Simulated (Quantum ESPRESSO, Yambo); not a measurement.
An input for Yambo 5.3.0 (CaS (Oldhamite)):

```
optics
bss
bse
em1s
dipoles
rim_cut
RandQpts= 1000000
RandGvec= 1 RL
Chimod= "HARTREE"
BSKmod= "SEX"
BSEmod= "resonant"
BSSmod= "d"
BSENGexx= 20 Ry
BSENGBlk= 4 Ry
% BSEQptR
 1 | 1 |
%
% BSEBands
 6 | 9 |
%
% BEnRange
 0 | 7 | eV
%
% BDmRange
 0.1 | 0.1 | eV
%
BEnSteps= 141
% BLongDir
 1 | 0 | 0 |
%
% BndsRnXs
 2 | 18 |
%
NGsBlkXs= 4 Ry
% LongDrXs
 1 | 1 | 1 |
%
% KfnQP_E
 1.979 | 1.0 | 1.0 |
%
WRbsWF
FFTGvecs= 30 Ry
```

The database entry behind the starting cell differs from later determinations by our own check (0.1 to 0.3 % short, probably kX units), so it need not match the best structure at ambient conditions.

```sh
OMP_NUM_THREADS=1 mpirun -n 4 yambo -F bse12.in -J bse12 -C bse12 > bse12.log
```

The stored states that it reads are on a 10×10×10 mesh. Symmetry: Fm-3m, No. 225, cubic system. The conventional cell has a = 5.686 Å, b = 5.686 Å, c = 5.686 Å, α = 90.00°, β = 90.00°, γ = 90.00°. Nearest to Ca lie 6 S at 2.84 Å. Nearest to S lie 6 Ca at 2.84 Å. Farther neighbours and most contacts between anions are not listed.

Estimate wall time and host memory on 4 MPI ranks of Arm Neoverse V2, shared host.

It took 1.8 min; on shared hardware allow 54 s to 3.6 min. Peak host memory was 1.8 GiB.

The kernel grows as the square of the matrix size, and full diagonalisation as its cube.

[Paths, hosts, dates, memory and timing lines, banners, echoed tables and standing remarks are left out of the program output.]

[Logs are printed without paths, hosts, clocks, repeated set-up lines and the standing remarks that a program may print on its own settings, such as how far it seeks lower states.]

[Runs of the session that timed out or met a known fault of the program may be left out.]

[Hosts, paths, dates, database ids (printed as entryN), source tags and the programs' standing remarks are cut or masked in the printed files.]

[This study's Quantum ESPRESSO runs used version 7.5.]
